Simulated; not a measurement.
# Bands by layer and vacuum level of trilayer T-CdBr2, part 2 of 4

Aim: the bands that angle-resolved photoemission would see on trilayer T-CdBr2, and the vacuum level. Spin–orbit coupling is left out of the bands unless a step names it.

DFT, LDA, plane-wave PAW, default files, scalar-relativistic (the session's first sound run).

So far, gap on the k-mesh (eV): step 2 (the crystal that the slab is cut from) 2.58.

### 3. Relaxing the atoms

System of this step: CdBr2. The cell holds 9 atoms: 6 Br and 3 Cd. Cell: a = 4.018 Å, b = 4.018 Å, c = 31.355 Å, α = 90.0°, β = 90.0°, γ = 120.0°. It derives from CdBr2. How the cell was made: sheets cut from a layered crystal; 3 sheets. Regions: L1, 1 atom (1 Br); L2, 1 atom (1 Cd); L3, 1 atom (1 Br); mid, 1 atom (1 Cd); rest, 5 atoms (4 Br and 1 Cd). Vacuum lies along c.

The cut or typed positions aren't at rest, and spectra shift with geometry, so the relaxation comes first. A dispersion term is on, which sets the spacing of the sheets. Its parameters are those fitted for PBE, a rough choice beside LDA, which binds strongly by itself.

Contents of input.yaml:

```yaml
crystal:
  lattice:
    - [4.01849903, 0.0, 0.0]
    - [-2.009249515, 3.480122245, 0.0]
    - [0.0, 0.0, 31.3550648528]
  atoms:
    - { symbol: Br, position: [0.666666667, 0.333333333, 0.760804194] }
    - { symbol: Cd, position: [0.0, 0.0, 0.710929303] }
    - { symbol: Br, position: [0.333333333, 0.666666667, 0.661054411] }
    - { symbol: Br, position: [0.0, 0.0, 0.549876402] }
    - { symbol: Cd, position: [0.666666667, 0.333333333, 0.5] }
    - { symbol: Br, position: [0.333333333, 0.666666667, 0.450123598] }
    - { symbol: Br, position: [0.0, 0.0, 0.338945589] }
    - { symbol: Cd, position: [0.333333333, 0.666666667, 0.289070697] }
    - { symbol: Br, position: [0.666666667, 0.333333333, 0.239195806] }
kpoints:
  mp_grid: { grid: [6, 6, 1] }
scf:
  occupations: { method: fermi_dirac, width: 0.02 }
  n_extra_bands: 9
hamiltonian:
  xc: lda
  pseudopotentials: { kind: paw }
  dispersion: d3bj
output:
  forces: true
  write_potential: true
  volumetric_format: []
relax:
  f_tol: 0.03
  max_steps: 45
  cell: { fix: [c, alpha, beta] }
```

Launch:

```sh
$ dft run input.yaml --threads 2 --pin off --max-ram 6144MiB --backend cpu --events-out ev --progress --plain --runs-dir out
```

Numbers of over 12 decimals in the logs are rounded to 6 here.

What it wrote:

```text
Warning: the engine holds no damping parameters fitted to this dispersion correction and functional, so the run takes those fitted to pbe (hamiltonian.dispersion, under Limitations)
[...]
Crystal: 9 atoms, lattice volume = 438.496 Å³
Basis set: ecut = 420 eV, 8637 PW (Γ)
Bands: 60, of which v1, the nominal top of the filled ones, is band 51 counted from 1 (50 counted from 0)
Symmetry: 12 space group operations
[...]
k-points: 7 of 36
[...]
SCF iter   1: F=—  HF=-40526.059467 eV  |F-HF|=—  |Δ(HF+E_count)|=         —  Δρ=5.01e-3  dr2=8.43e-2  ethr=1.77e-3  ⟨swp⟩=14.7  Hψ=2286  notcnv=0
[...]
SCF iter   7: F=-40526.038738 eV  HF=-40526.038738 eV  |F-HF|=2.04e-8  |Δ(HF+E_count)|=   3.39e-7  Δρ=4.07e-6  dr2=6.83e-8  ethr=9.80e-11  ⟨swp⟩=9.1  Hψ=3443  notcnv=0
SCF 1 converged in 7 iterations: F = -40526.038738 eV  dr2 = 6.83e-8
[...]
relax step   1: F+E_penalty+E_count = -40526.03873775 eV  Δ(F+E_penalty+E_count) = +0.000e0 eV  max|allowed force component| = 4.895e-1 eV/Å  Δτ_max = 0.0000 Å  P = -2.629 GPa  Ω = 438.496 Å³  fix = [c, alpha, beta]  reactions: c -2.250 GPa  (7 SCF iters, dr2 threshold 1.00e-7 eV, accepted)
Crystal: 9 atoms, lattice volume = 399.151 Å³
Basis set: ecut = 420 eV, 7773 PW (Γ)
[...]
iter 1 solved again at ethr=6.78e-5 eV; its pass at ethr=3.10e-3 eV (dr2=6.91e-2 eV) is discarded
[...]
SCF iter   6: F=-40526.453272 eV  HF=-40526.453272 eV  |F-HF|=9.32e-8  |Δ(HF+E_count)|=   8.74e-7  Δρ=6.32e-6  dr2=1.94e-7  ethr=8.82e-10  ⟨swp⟩=11.0  Hψ=3599  notcnv=0
SCF 2 converged in 6 iterations: F = -40526.453272 eV  dr2 = 1.94e-7
[...]
relax step   2: F+E_penalty+E_count = -40526.45327160 eV  Δ(F+E_penalty+E_count) = -4.145e-1 eV  max|allowed force component| = 3.652e-1 eV/Å  Δτ_max = 0.1933 Å  P = +0.276 GPa  Ω = 399.151 Å³  energy of the carried Pulay correction = +4.249e-3 eV  fix = [c, alpha, beta]  reactions: c +0.054 GPa  (6 SCF iters, dr2 threshold 9.00e-7 eV, accepted)
Crystal: 9 atoms, lattice volume = 390.253 Å³
Basis set: ecut = 420 eV, 7593 PW (Γ)
[...]
SCF iter   7: F=-40526.523121 eV  HF=-40526.523121 eV  |F-HF|=1.03e-7  |Δ(HF+E_count)|=  7.49e-10  Δρ=6.00e-6  dr2=1.42e-7  ethr=8.82e-10  ⟨swp⟩=11.0  Hψ=3495  notcnv=0
SCF 3 converged in 7 iterations: F = -40526.523121 eV  dr2 = 1.42e-7
relax step   3: F+E_penalty+E_count = -40526.52312114 eV  Δ(F+E_penalty+E_count) = -6.985e-2 eV  max|allowed force component| = 1.888e-1 eV/Å  Δτ_max = 0.1982 Å  P = -0.473 GPa  Ω = 390.253 Å³  energy of the carried Pulay correction = +5.266e-3 eV  fix = [c, alpha, beta]  reactions: c -1.336 GPa  (7 SCF iters, dr2 threshold 9.00e-7 eV, accepted)
[...]
relax step   4: F+E_penalty+E_count = -40526.58204983 eV  Δ(F+E_penalty+E_count) = -5.893e-2 eV  max|allowed force component| = 5.390e-2 eV/Å  Δτ_max = 0.1941 Å  P = -0.167 GPa  Ω = 393.517 Å³  energy of the carried Pulay correction = +4.890e-3 eV  fix = [c, alpha, beta]  reactions: c -0.710 GPa  (7 SCF iters, dr2 threshold 9.00e-7 eV, accepted)
[...]
relax step   5: F+E_penalty+E_count = -40526.61582368 eV  Δ(F+E_penalty+E_count) = -3.377e-2 eV  max|allowed force component| = 3.224e-2 eV/Å  Δτ_max = 0.1836 Å  P = -0.081 GPa  Ω = 398.673 Å³  energy of the carried Pulay correction = +4.303e-3 eV  fix = [c, alpha, beta]  reactions: c -0.300 GPa  (7 SCF iters, dr2 threshold 1.82e-7 eV, accepted)
[...]
relax step   6: F+E_penalty+E_count = -40526.61820884 eV  Δ(F+E_penalty+E_count) = -2.385e-3 eV  max|allowed force component| = 9.976e-2 eV/Å  Δτ_max = 0.1979 Å  P = +0.120 GPa  Ω = 399.552 Å³  energy of the carried Pulay correction = +4.203e-3 eV  fix = [c, alpha, beta]  reactions: c +0.101 GPa  (7 SCF iters, dr2 threshold 6.50e-8 eV, accepted)
[...]
relax step   7: F+E_penalty+E_count = -40526.62469298 eV  Δ(F+E_penalty+E_count) = -6.484e-3 eV  max|allowed force component| = 4.583e-3 eV/Å  Δτ_max = 0.0560 Å  P = +0.017 GPa  Ω = 401.917 Å³  energy of the carried Pulay correction = +3.937e-3 eV  fix = [c, alpha, beta]  reactions: c +0.029 GPa  (5 SCF iters, dr2 threshold 6.22e-7 eV, accepted)
[...]
SCF iter   6: F=-40526.620464 eV  HF=-40526.620464 eV  |F-HF|=1.46e-11  |Δ(HF+E_count)|=  3.64e-11  Δρ=4.72e-8  dr2=2.69e-11  ethr=1.00e-12  ⟨swp⟩=10.4  Hψ=2540  notcnv=0
SCF 8 converged in 6 iterations: F = -40526.620464 eV  dr2 = 2.69e-11
relax step   8: F+E_penalty+E_count = -40526.62046443 eV  Δ(F+E_penalty+E_count) = +4.229e-3 eV  max|allowed force component| = 4.499e-3 eV/Å  Δτ_max = 0.0000 Å  P = +0.018 GPa  Ω = 401.917 Å³  fix = [c, alpha, beta]  reactions: c +0.032 GPa  stress off target by 1.08e-2 GPa on what of the cell is left free  SCF on the basis re-selected at this cell (its energy is not comparable with the rows above)  (6 SCF iters)
basis re-selected at this cell: Δ(F+E_penalty+E_count) = +4.229e-3 eV, ΔP = +0.001 GPa vs the last step (what re-selecting the basis moved, of the pressure what is left beyond the Pulay correction that the steps carried, after the strain that the cell walked since its last selection, with what the two solves' SCF thresholds leave and, on support functions, any second-order correction that the steps lacked; it is no m [...]
WARN: The output density's exchange-correlation potential varies sharply where the density is thin. Do not read a vacuum level from v_tot or v_xc, or from such a field of the output density. On a cell that repeats whose density bears no net charge and no dipole along the vacuum's axis use v_es (v_loc + v_h of the components); under efield.dipole_correction with no amplitude use v_es + v_field, which holds any externa [...]
SCF converged after 6 iterations
Free energy (F): -40526.620464 eV
[...]
Internal energy: -40526.620464 eV  (E = F + TS)
E sigma→0 (E₀):  -40526.620464 eV
Fermi energy:    1.602453 eV
[...]
--- Forces (eV/Å), atoms counted from 1 ---
  atom   1  Br    -0.00000000    -0.00000000     0.00372873
  atom   2  Cd     0.00000000    -0.00000000     0.00100873
  atom   3  Br     0.00000000     0.00000000     0.00449923
  atom   4  Br     0.00000000     0.00000000    -0.00067423
  atom   5  Cd     0.00000000     0.00000000     0.00000000
  atom   6  Br     0.00000000    -0.00000000     0.00067423
  atom   7  Br     0.00000000    -0.00000000    -0.00449923
  atom   8  Cd    -0.00000000     0.00000000    -0.00100873
  atom   9  Br     0.00000000     0.00000000    -0.00372873
  max |Σ_I F_I| component: 5.55e-17 eV/Å
--- Stress (GPa, compression-positive) ---
        0.010815      -0.000000      -0.000000
        0.000000       0.010815      -0.000000
       -0.000000      -0.000000       0.031613
  P = ⅓ Tr σ = 0.0177 GPa (0.177 kbar)
--- Band table (eV; the first three rows and the last of 7) ---
  k-point 0: bands = [... 47 lower, 0.0691, 0.0691, 0.1449, 0.1449, 3.0313, 3.5912, 4.2617, 5.2142, ... 5 higher]
  k-point 1: bands = [... 47 lower, -0.1448, 0.0091, 0.0186, 0.1207, 4.0396, 4.2523, 4.5167, 6.1341, ... 5 higher]
  k-point 2: bands = [... 47 lower, -0.3018, -0.0921, -0.0503, 0.0722, 3.9583, 4.1476, 4.3942, 5.8581, ... 5 higher]
  k-point 6: bands = [... 47 lower, -0.5813, -0.5439, -0.2242, -0.2242, 4.4366, 4.5391, 4.5391, 7.0192, ... 5 higher]
--- Relaxed structure (7 steps of the walk, 7 accepted, 1 SCFs on fresh bases) ---
  F+E_penalty+E_count = -40526.62046443 eV   max|allowed force component| = 4.499e-3 eV/Å   (the final SCF, on the basis selected at the relaxed cell)
  cell:  # Å, volume = 401.9170 Å³
    - [3.847238, 0.0, 0]
    - [-1.923619, 3.331806, 0]
    - [0, 0, 31.3550648528]
  atoms:
    - { symbol: Br, position: [0.666667, 0.333333, 0.736786] }
    - { symbol: Cd, position: [0, 0, 0.686933] }
    - { symbol: Br, position: [0.333333, 0.666667, 0.637261] }
    - { symbol: Br, position: [0, 0, 0.549576] }
    - { symbol: Cd, position: [0.666667, 0.333333, 0.500000] }
    - { symbol: Br, position: [0.333333, 0.666667, 0.450424] }
    - { symbol: Br, position: [0, 0, 0.362739] }
    - { symbol: Cd, position: [0.333333, 0.666667, 0.313067] }
    - { symbol: Br, position: [0.666667, 0.333333, 0.263214] }
```

Wall time 40 s (2 threads of Arm Neoverse V1, shared host); peak memory 0.66 GiB; 80 s of CPU time.

Relaxation path:

```csv
step,energy less that of the first step (eV),largest force component (eV/Å),pressure (GPa),volume (Å³)
1,0.0000,0.4895,-2.63,438.50
2,-0.4145,0.3652,0.28,399.15
3,-0.4844,0.1888,-0.47,390.25
4,-0.5433,0.0539,-0.17,393.52
5,-0.5771,0.0322,-0.08,398.67
6,-0.5795,0.0998,0.12,399.55
7,-0.5860,0.0046,0.02,401.92
8*,-0.5817,0.0045,0.02,401.92
```

Relaxation steps marked * repeat the geometry before them on a plane-wave basis chosen anew for their cell, so energy and pressure can jump there.

Forces are held to the 12 operations that the run works with; a distortion that breaks them can't arise in this run.

```
cell as run  before  after  change
      a (Å)   4.018  3.847  -4.3 %
      b (Å)   4.018  3.847  -4.3 %
```

The atoms that moved most (Å, along periodic axes as changes of fractional coordinates times the final cell, across vacuum about the mean position):

```
atom     dx     dy      dz  length
 Br1  0.000  0.000  -0.753   0.753
 Br9  0.000  0.000   0.753   0.753
 Cd2  0.000  0.000  -0.752   0.752
 Cd8  0.000  0.000   0.752   0.752
 Br7  0.000  0.000   0.746   0.746
 Br3  0.000  0.000  -0.746   0.746
 Br6  0.000  0.000   0.009   0.009
 Br4  0.000  0.000  -0.009   0.009
```

The relaxed structure:

```cif
data_structure
_symmetry_space_group_name_H-M 'P 1'
_symmetry_Int_Tables_number 1
_cell_length_a 3.8472
_cell_length_b 3.8472
_cell_length_c 31.3551
_cell_angle_alpha 90.000
_cell_angle_beta 90.000
_cell_angle_gamma 120.000
_cell_volume 401.92
loop_
_atom_site_label
_atom_site_type_symbol
_atom_site_fract_x
_atom_site_fract_y
_atom_site_fract_z
_atom_site_occupancy
Br1 Br 0.66667 0.33333 0.73679 1
Cd2 Cd 0.00000 0.00000 0.68693 1
Br3 Br 0.33333 0.66667 0.63726 1
Br4 Br 0.00000 0.00000 0.54958 1
Cd5 Cd 0.66667 0.33333 0.50000 1
Br6 Br 0.33333 0.66667 0.45042 1
Br7 Br 0.00000 0.00000 0.36274 1
Cd8 Cd 0.33333 0.66667 0.31307 1
Br9 Br 0.66667 0.33333 0.26321 1
```

Numbers from this step:

```yaml
free_energy: -40526.6205 eV
fermi_energy: 1.602 eV
pressure: 0.01775 GPa
gap_on_the_k_mesh: 2.886 eV
ionisation_potential_upper_face: 7.112 eV
upper_vacuum_level_less_the_lowest_empty_level_kohn_sham_affinity: 4.226 eV
ionisation_potential_lower_face: 7.112 eV
```

Moves this large partly reflect the lattice, which isn't this functional's own: the parent crystal stands at -3.0 GPa.

### 4. Layer-resolved bands, DOS and potential

The main run: bands along the zone's path, each state's share in the top and middle regions, the DOS and the planar potential.

Contents of input.yaml:

```yaml
crystal:
  lattice:
    - [3.8472378157, 0.0, 0.0]
    - [-1.9236189078, 3.3318056828, 0.0]
    - [0.0, 0.0, 31.3550648528]
  atoms:
    - { symbol: Br, position: [0.6666666667, 0.3333333333, 0.7367858468] }
    - { symbol: Cd, position: [0.0, 0.0, 0.6869333773] }
    - { symbol: Br, position: [0.3333333333, 0.6666666667, 0.63726099] }
    - { symbol: Br, position: [0.0, 0.0, 0.5495757047] }
    - { symbol: Cd, position: [0.6666666667, 0.3333333333, 0.5] }
    - { symbol: Br, position: [0.3333333333, 0.6666666667, 0.4504242953] }
    - { symbol: Br, position: [0.0, 0.0, 0.36273901] }
    - { symbol: Cd, position: [0.3333333333, 0.6666666667, 0.3130666227] }
    - { symbol: Br, position: [0.6666666667, 0.3333333333, 0.2632141532] }
kpoints:
  mp_grid: { grid: [12, 12, 1] }
scf:
  occupations: { method: fermi_dirac, width: 0.02 }
  n_extra_bands: 13
hamiltonian:
  xc: lda
  pseudopotentials: { kind: paw }
output:
  forces: true
  write_potential: true
  volumetric_format: []
  efg: { contact_densities: true }
  dos:
    projected: true
    de: 0.05
    e_range: [-30, 12]
    method: { smearing: { sigma: 0.12, scheme: gaussian } }
  eigenstates:
    kpoints:
      - [0.33333333, 0.33333333, 0.0]
      - [0.31666667, 0.31666667, 0.0]
      - [0.3, 0.3, 0.0]
      - [0.28333333, 0.28333333, 0.0]
      - [0.26666667, 0.26666667, 0.0]
      - [0.25, 0.25, 0.0]
      # [... 40 more points ...]
      - [0.36666667, 0.26666667, 0.0]
      - [0.35, 0.3, 0.0]
    e_range: [-8.0, 6.0]
    unfold:
      supercell_matrix: [[1, 0, 0], [0, 1, 0], [0, 0, 1]]
      layers:
        axis: 3
        edges: [0.135643, 0.337903, 0.425311, 0.574689, 0.662097, 0.864356]
```

What it wrote:

```text
[...]
Crystal: 9 atoms, lattice volume = 401.917 Å³
Basis set: ecut = 420 eV, 7821 PW (Γ)
Bands: 64, of which v1, the nominal top of the filled ones, is band 51 counted from 1 (50 counted from 0)
Symmetry: 12 space group operations
[...]
k-points: 19 of 144
[...]
SCF iter   1: F=—  HF=-40524.055847 eV  |F-HF|=—  |Δ(HF+E_count)|=         —  Δρ=5.15e-3  dr2=7.18e-2  ethr=1.77e-3  ⟨swp⟩=12.5  Hψ=6803  notcnv=0  defer=23
[...]
SCF iter   7: F=-40524.039162 eV  HF=-40524.039162 eV  |F-HF|=7.58e-8  |Δ(HF+E_count)|=   1.93e-8  Δρ=2.05e-6  dr2=8.67e-8  ethr=9.80e-11  ⟨swp⟩=26.7  Hψ=10703  notcnv=0
SCF 1 converged in 7 iterations: F = -40524.039162 eV  dr2 = 8.67e-8
[...]
NSCF: frozen V_eff on 48 k-points
[...]
SCF converged after 7 iterations
Free energy (F): -40524.039162 eV
[...]
Internal energy: -40524.039162 eV  (E = F + TS)
E sigma→0 (E₀):  -40524.039162 eV
Fermi energy:    1.611487 eV
[...]
--- Forces (eV/Å), atoms counted from 1 ---
  atom   1  Br    -0.00000000     0.00000000     0.09052603
  atom   2  Cd    -0.00000000     0.00000000     0.05799312
  atom   3  Br    -0.00000000    -0.00000000     0.02672899
  atom   4  Br     0.00000000    -0.00000000    -0.00474625
  atom   5  Cd     0.00000000    -0.00000000     0.00000000
  atom   6  Br     0.00000000     0.00000000     0.00474625
  atom   7  Br     0.00000000     0.00000000    -0.02672899
  atom   8  Cd     0.00000000    -0.00000000    -0.05799312
  atom   9  Br     0.00000000    -0.00000000    -0.09052603
  max |Σ_I F_I| component: 1.29e-16 eV/Å
[...]
atom   1  Br V_zz =    -3.030916   η = 0.0000   by run symmetry: allowed
            electrostatic potential = -4903.023228 V   contact ρ = 291868.879000 e/Å³
  atom   2  Cd V_zz =    +0.124197   η = 0.0000   by run symmetry: allowed
            electrostatic potential = -7698.135025 V   contact ρ = 1031697.996209 e/Å³
  atom   3  Br V_zz =    -3.157450   η = 0.0000   by run symmetry: allowed
            electrostatic potential = -4902.981199 V   contact ρ = 291870.040343 e/Å³
  atom   4  Br V_zz =    -3.099304   η = 0.0000   by run symmetry: allowed
            electrostatic potential = -4902.997252 V   contact ρ = 291869.997952 e/Å³
  atom   5  Cd V_zz =    +0.221807   η = 0.0000   by run symmetry: allowed
            electrostatic potential = -7698.140880 V   contact ρ = 1031698.689808 e/Å³
  atom   6  Br V_zz =    -3.099304   η = 0.0000   by run symmetry: allowed
            electrostatic potential = -4902.997252 V   contact ρ = 291869.997952 e/Å³
  atom   7  Br V_zz =    -3.157450   η = 0.0000   by run symmetry: allowed
            electrostatic potential = -4902.981199 V   contact ρ = 291870.040343 e/Å³
  atom   8  Cd V_zz =    +0.124197   η = 0.0000   by run symmetry: allowed
            electrostatic potential = -7698.135025 V   contact ρ = 1031697.996209 e/Å³
  atom   9  Br V_zz =    -3.030916   η = 0.0000   by run symmetry: allowed
            electrostatic potential = -4903.023228 V   contact ρ = 291868.879000 e/Å³
--- Band table (eV; the first three rows and the last of 19) ---
  k-point 0: bands = [... 47 lower, 0.0684, 0.0684, 0.1439, 0.1439, 3.0308, 3.5908, 4.2612, 5.2137, ... 9 higher]
  k-point 1: bands = [... 47 lower, -0.0730, -0.0488, 0.0512, 0.1373, 3.3724, 3.8267, 4.3797, 5.5214, ... 9 higher]
  k-point 2: bands = [... 47 lower, -0.1457, 0.0084, 0.0177, 0.1197, 4.0390, 4.2518, 4.5161, 6.1336, ... 9 higher]
  k-point 18: bands = [... 47 lower, -0.5819, -0.5445, -0.2251, -0.2251, 4.4358, 4.5386, 4.5386, 7.0187, ... 9 higher]
```

Run time: 49 s. Hardware: 2 threads; peak memory 1.1 GiB.

Numbers from this step:

```
free energy                                                         : -40524.0392 eV
Fermi energy                                                        : 1.611 eV
gap on the k-mesh                                                   : 2.887 eV
share of occupied states in no projected shell                      : 0.0086 of the occupied states in the window
ionisation potential, upper face                                    : 7.114 eV
upper vacuum level less the lowest empty level (Kohn–Sham affinity) : 4.227 eV
ionisation potential, lower face                                    : 7.114 eV
```

A(k,E), total over k along the path and E. Zero: valence-band maximum.

Ten even steps from '0' (0.1 eV⁻¹) to '9' (9.6 eV⁻¹), each cell a mean:
```
112233344211111111100000013221
000000001310001333233322321000
000000000023233100000111100000
111111110001110001000000000011
333222223211111233332111123333
000000000121111100011233221000
000000000001110000000000000000
000000000000000000000000000000
000000000000000000000000000000
000000000000000000000000000000
000000000000100000000000000000
111222334567886544444333322111
554444567799999864444455555555
222345556753334677653222112222
123443455321112234445566665321
765545421000000012322111124567
554432100000100000123311123455
122222333222222233322333332211
333222111111111111122333333333
000000000000000000000000000000
000000000000000000000000000000
000000000000000000000000000000
```
Columns: k along the path (Å⁻¹) from 0 to 2.58; rows upwards: E (eV) from -6.23 to 6.80.

A(k,E), top over k along the path and E. Zero: valence-band maximum.

Ten even steps from '0' (0.01 eV⁻¹) to '9' (1.80 eV⁻¹), each cell a mean:
```
222334566322222321110000023322
000000002310001344333333431000
000000000033233100001111100000
111122211001110001100000000011
333333334321111244432111123433
000000000122222200012334321000
000000000001110000000000000000
000000000000000000000000000000
000000000000000000000000000000
000000000000000000000000000000
000000000001110000000000000000
111222223468986544433333322111
665445677899999964445555666666
223456658853335799764322222222
124543574211111234445677776421
876555410000000002332111124678
555431000001111000123321123455
222223333333333333332344443222
333322111111111111122333333333
000000000000000000000000000000
000000000000000000000000000000
000000000000000000000000000000
```
Columns: k along the path (Å⁻¹) from 0 to 2.58; rows upwards: E (eV) from -6.23 to 6.80.

A(k,E), middle over k along the path and E. Zero: valence-band maximum.

Ten even steps from '0' (0.02 eV⁻¹) to '9' (3.06 eV⁻¹), each cell a mean:
```
111222233000000011110000012211
000000001310001332222222221000
000000000023233100001111100000
000111111001110000000000000000
333222222221112223222211123333
000000000110001100011222210000
000000000001110000000000000000
000000000000000000000000000000
000000000000000000000000000000
000000000000000000000000000000
000000000000100000000000000000
112223334567876554443333322111
344333456799999754334444444443
222245555542224566543222112222
123443345321112344444555554321
655434431000000012322211134556
554432100000100000123211122455
122222222211111222222233332211
333322111111111111122334443333
000000000000000000000000000000
000000000000000000000000000000
000000000000000000000000000000
```
Columns: k along the path (Å⁻¹) from 0 to 2.58; rows upwards: E (eV) from -6.23 to 6.80.

(Part 2 of 4 ends here.)

[Logs are printed without paths, hosts, clocks, repeated set-up lines and the standing remarks that a program may print on its own settings, such as how far it seeks lower states.]

[Hosts, paths, dates, database ids (printed as entryN), source tags and the programs' standing remarks are cut or masked in the printed files.]

[Maps of the electrostatic potential energy from the program leave out the sawtooth potential of an applied field or a dipole correction, so their vacuum need not be flat; work functions include it.]
